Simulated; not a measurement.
# Na2MoO4 (Fd-3m): Na_i (8-fold void), q = 0, part 2 of 2

Wanted: the geometry of Na_i (8-fold void) at charge 0 in Na2MoO4 (Fd-3m), and the states that it brings. We take a cell of 56 host atoms with 1 Na put in.

Plane-wave PAW DFT, PBEsol; relaxation and single points of a defect supercell.

So far: Starting point; Geometry, PBEsol.

## 3. Levels and charges at this geometry

Level of this step: plane-wave PAW DFT, PBEsol; single point of a neutral defect supercell on the structure relaxed with PBEsol.

The relaxed structure is kept and the sampling changed to a 2×2×2 shifted mesh. This run also reports how far each state near the gap is spread, and the spin density at the nuclei.

The sampling is now a 2×2×2 shifted mesh.

The input, q0_M1.point/input.yaml:

```yaml
crystal:
  checkpoint: "../q0_M1.relax_smeared.run"
  host: checkpoint
basis:
  ecutwfc: 420
  xc_grid: 2
hamiltonian:
  xc: pbesol
kpoints:
  mp_grid: { grid: [2, 2, 2], shift: [0.5, 0.5, 0.5] }
magnetization:
  spin_polarized: true
  initial_magnetization: 1
  spin_locking: { lock_magnetization: hard }
scf:
  occupations: { method: fermi_dirac, width: 0.01 }
  max_iter: 60
output:
  forces: true
  eigenvalues: true
  charged_corrections:
    epsilon: 2.94
    static_epsilon: 6.43
    defect_position: [0.0, 1.0, 0.0]
  eigenstates: { localisation: true }
  populations: true
  efg: {}
checkpoint:
  read: "../q0_M1.relax_smeared.run"
  write: "../q0_M1.point.run"
  compress: false
  write_wavefunctions: false
  write_every: 100000
```

Launch:

```console
$ dft run input.yaml --threads 4 --pin off --max-ram 7536MiB --backend cpu --events-out ev --progress --plain --runs-dir out
```

Numbers of over 12 decimals in the logs are rounded to 6 here.

What it wrote:

```text
[...]
crystal.checkpoint: the structure is that of <dir>, a `relax` run, at its step 5: its result, under pbesol at a charge of 0 e; 57 atoms read, 0 with a starting moment; crystal.structure_sha256 for this input is
Mo: output.efg is read without spin–orbit coupling, which moves field gradients at and beside such atoms by some per cent and up to a factor of two; PAW files take it under magnetization.noncollinear and magnetization.spin_orbit
[...]
Crystal: 57 atoms, lattice volume = 750.032 Å³
Basis set: ecut = 420 eV, 14771 PW (Γ), exchange–correlation on 128×128×128 points (8 copies of the dense FFT grid, shifted against one another)
Bands: 286, of which v1, the nominal top of the filled ones, is band 229 counted from 1 (228 counted from 0)
Symmetry: 1 space group operations
[...]
k-points: 4 of 8 (time reversal used)
[...]
Stability of the state it starts from, as read at its close in the collinear treatment: not read negative (Ritz values of 1 − χ₀K, real part plus size of imaginary part, from 0.92 to 1.2, by its mixing steps under no symmetry); [...]
Starting moments: Σ|m| = 1 μB on 57 of 57 sites; this step starts from the density that it was given
[...]
iter 1 solved again at ethr=8.09e-6 eV; its pass at ethr=3.10e-3 eV (dr2=3.70e-2 eV) is discarded
[...]
SCF iter  18: F=-82248.315575 eV  HF=-82248.315575 eV  |F-HF|=9.31e-10  |Δ(HF+E_count)|=  6.40e-10  Δρ=2.66e-7 (↑2.66e-7 ↓1.84e-7)  dr2=2.17e-9  dr2_m=1.61e-10  M=1.000 μB ∫|m|=1.041 μB  ethr=2.26e-12  ⟨swp⟩=2.0  Hψ=3989  notcnv=0
SCF 1 converged in 18 iterations: F = -82248.315575 eV  dr2 = 2.17e-9
[...]
SCF converged after 18 iterations
[...]
Magnetization: 1.0000 μB (229.0000 up, 228.0000 down)
Absolute magnetization: 1.0446 μB (∫|ρ↑−ρ↓|, with the PAW one-centre terms)
[...]
Per-site moments (μB) at R_I (Å): [(0.00107735, 0.920997), (0.000606738, 0.971412), (0.000605883, 0.971332), [... 54 left out ...]
Free energy (F): -82248.315575 eV
[...]
Internal energy: -82248.294517 eV  (E = F + TS)
E sigma→0 (E₀):  -82248.305046 eV
Entropy (-TS):   -0.021058 eV (-0.369 meV/atom)
Fermi energy:    8.845977 (↑ 8.845977, ↓ 6.660876) eV
[...]
--- Forces (eV/Å), atoms counted from 1 ---
  atom   1  Na    -0.00102741    -0.00057387    -0.00185635
  atom   2  Na     0.00118625     0.00405983     0.00316393
  [... 3 atoms left out ...]
  atom   6  Na     0.00063320     0.00096108     0.00175354
  [... 5 atoms left out ...]
  atom  12  Na    -0.00162516    -0.00168001     0.00193485
  [... 2 atoms left out ...]
  atom  15  Na     0.00099470    -0.00049126     0.00170740
  [... 12 atoms left out ...]
  atom  28  O      0.01169456     0.01318757     0.00910460
  [... 12 atoms left out ...]
  atom  41  O      0.01041095     0.01176387     0.00421356
  [... 4 atoms left out ...]
  atom  46  O      0.00972449     0.00796481     0.00614199
  [... 4 atoms left out ...]
  atom  51  O      0.00009850    -0.00138423    -0.00099554
  [... 3 atoms left out ...]
  atom  55  O      0.00644748     0.01379796     0.00741807
  [... 1 atom left out ...]
  atom  57  Na    -0.00735659    -0.01227294    -0.00117723
  max |Σ_I F_I| component: 8.78e-6 eV/Å
--- PAW observables at the nuclei: V_zz in 10²¹ V/m², potentials from the cell's mean, atoms counted from 1 ---
  atom   1  Na V_zz =    +2.374153   η = 0.0040   by run symmetry: allowed
            electrostatic potential = -978.459204 V   contact ρ = 5876.424403 e/Å³   contact ρ_s (e/Å³): all electrons +0.070134, valence +0.068550
  [... 8 lines on atoms farther from the defect left out ...]
  atom   6  Na V_zz =    +2.388608   η = 0.0056   by run symmetry: allowed
[...]
atom  12  Na V_zz =    +2.363809   η = 0.0023   by run symmetry: allowed
[...]
atom  15  Na V_zz =    +2.398412   η = 0.0052   by run symmetry: allowed
[...]
atom  28  O  V_zz =    +2.362720   η = 0.0027   by run symmetry: allowed
[...]
atom  41  O  V_zz =    +2.356005   η = 0.0162   by run symmetry: allowed
[...]
atom  46  O  V_zz =    +2.375137   η = 0.0134   by run symmetry: allowed
[...]
atom  51  O  V_zz =    +2.407408   η = 0.1366   by run symmetry: allowed
[...]
atom  55  O  V_zz =    +2.370130   η = 0.0141   by run symmetry: allowed
[...]
atom  57  Na V_zz =    -0.061102   η = 0.3980   by run symmetry: allowed
[...]
--- Band table (eV; the first three rows and the last of 8) ---
[...]
[... further k-points left out ...]
--- Löwdin populations: 57 sites ---
  site symbol       q [e]    m [muB]
     0     Na      8.2539     0.0060
     1     Na      8.2586     0.0023
  [... 3 atoms left out ...]
     5     Na      8.2531     0.0051
  [... 5 atoms left out ...]
    11     Na      8.2533     0.0050
  [... 2 atoms left out ...]
    14     Na      8.2531     0.0051
  [... 12 atoms left out ...]
    27      O      6.7642     0.0059
  [... 12 atoms left out ...]
    40      O      6.7647     0.0063
  [... 4 atoms left out ...]
    45      O      6.7671     0.0064
  [... 4 atoms left out ...]
    50      O      6.7226     0.0073
  [... 3 atoms left out ...]
    54      O      6.7666     0.0064
  [... 1 atom left out ...]
    56     Na      8.2393     0.0005
  spilling = 0.004706 (of n_electrons = 457.000000)
```

Run time: 2.4 min. Hardware: 4 threads of Arm Neoverse V2, shared host; peak memory 4.2 GiB.

The column dr2 measures how far the density is from self-consistency, as an energy; F and HF (Harris–Foulkes) agree once it is small.

Under PBEsol at a 2×2×2 shifted mesh the largest force component on this structure is 0.02 eV/Å.

From eigenstates.tsv, first k-point; energies on the run's zero. The participation number counts the atoms that a state is spread over, of 57; bands count from 0.

```csv
spin,band,energy (eV),occupation,participation,largest share on,share
down,222,4.324,1.00,27.3,O34,0.07
down,223,4.324,1.00,27.3,O32,0.07
down,224,4.333,1.00,25.5,O48,0.07
down,225,4.372,1.00,24.9,O45,0.05
down,226,4.374,1.00,29.2,O26,0.06
down,227,4.374,1.00,29.0,O25,0.06
down,228,8.949,0.00,14.5,Mo21,0.19
down,229,8.949,0.00,15.3,Mo22,0.15
down,230,8.956,0.00,15.7,Mo24,0.17
down,231,8.956,0.00,15.4,Mo24,0.18
down,232,8.960,0.00,16.0,Mo22,0.12
up,223,4.312,1.00,27.3,O31,0.07
up,224,4.325,1.00,26.4,O48,0.06
up,225,4.361,1.00,25.3,O48,0.05
up,226,4.363,1.00,29.1,O52,0.06
up,227,4.363,1.00,29.0,O25,0.06
up,228,8.844,0.56,16.9,Mo17,0.10
up,229,8.860,0.20,18.7,Mo22,0.11
up,230,8.860,0.19,18.5,Mo21,0.13
up,231,8.876,0.05,15.9,Mo24,0.17
up,232,8.877,0.04,15.8,Mo24,0.17
up,233,8.994,0.00,18.5,Mo23,0.09
```

Löwdin populations of the atoms near the centre, and their excess over far atoms of the same element, which can also hold differences between inequivalent host sites (the log counts sites from 0):

```csv
atom,distance from the centre (Å),electrons,excess
Na57,0.01,8.239,-0.019
O55,2.13,6.767,0.059
O41,2.13,6.765,0.057
O46,2.13,6.767,0.060
O28,2.14,6.764,0.057
Na15,2.34,8.253,-0.006
Na1,2.34,8.254,-0.005
Na12,2.35,8.253,-0.005
```

The largest moments in the atoms' spheres: Mo17 0.06, Mo18 0.06, Mo19 0.06, Mo22 0.06, Mo23 0.06, Mo21 0.06 μB.

Isotropic hyperfine couplings from the contact spin densities (Fermi contact term with core polarisation, no dipolar part), the largest:

```csv
atom,isotope,distance from the centre (Å),contact spin density (e/Å³),A (MHz)
Na1,23Na,2.34,0.0701,12.3
Na15,23Na,2.34,0.0598,10.5
Na6,23Na,2.35,0.0597,10.5
Na12,23Na,2.35,0.0591,10.4
Mo22,95Mo,3.93,-0.237,10.3
Mo23,95Mo,3.92,-0.236,10.2
Mo21,95Mo,3.92,-0.231,10.0
Mo17,95Mo,4.54,-0.228,9.9
Mo18,95Mo,4.53,-0.227,9.9
Mo19,95Mo,4.54,-0.226,9.8
```

## 4. What came out

```json
{"charge": "0", "total moment": "1.00 μB, locked in the input", "energy gained in the first finished relaxation of this state as set up": "3.08 eV, from the start as set up", "largest displacement from the places given at the start": "0.38 Å", "neighbours of Na57": "O 2.13, O 2.13, O 2.13, O 2.14, Na 2.34, Na 2.34, Na 2.34, Na 2.35 Å", "states at the filling edge": "filled in part"}
```

At charge 0 the cell relaxes by 3.08 eV from its start (a figure that depends in part on that start) in its first finished relaxation; after the last one (PBEsol) atoms stand up to 0.38 Å from the places given at the start. place-levels (PBEsol) holds charge 0 at 1 μB, and puts (+1/0) at 4.21 eV and (0/−1) at 4.46 eV (with band filling) above the valence top, with a gap of 4.45 eV. The energy fell by 3.075 eV from the randomly displaced start; against the sites as typed, Na15 ends farthest off, by 0.38 Å, once the mean shift is taken out. Under PBEsol at a 2×2×2 shifted mesh, some levels at the filling edge are filled in part, under a smearing of 0.01 eV. Fixed occupations did not converge here, and a width of 0.01 eV did. Keep in mind: PBEsol makes the gap too small and tends to spread out bound carriers.

[Logs are printed without paths, hosts, clocks, repeated set-up lines and the standing remarks that a program may print on its own settings, such as how far it seeks lower states.]

[Hosts, paths, dates, database ids (printed as entryN), source tags and the programs' standing remarks are cut or masked in the printed files.]

[A defect's name tells the site on which it was built; relaxed atoms can leave that site.]

[For some hosts the program warned that the k-mesh of the response run may be too coarse for force constants and the static dielectric constant; such warnings are not shown here.]
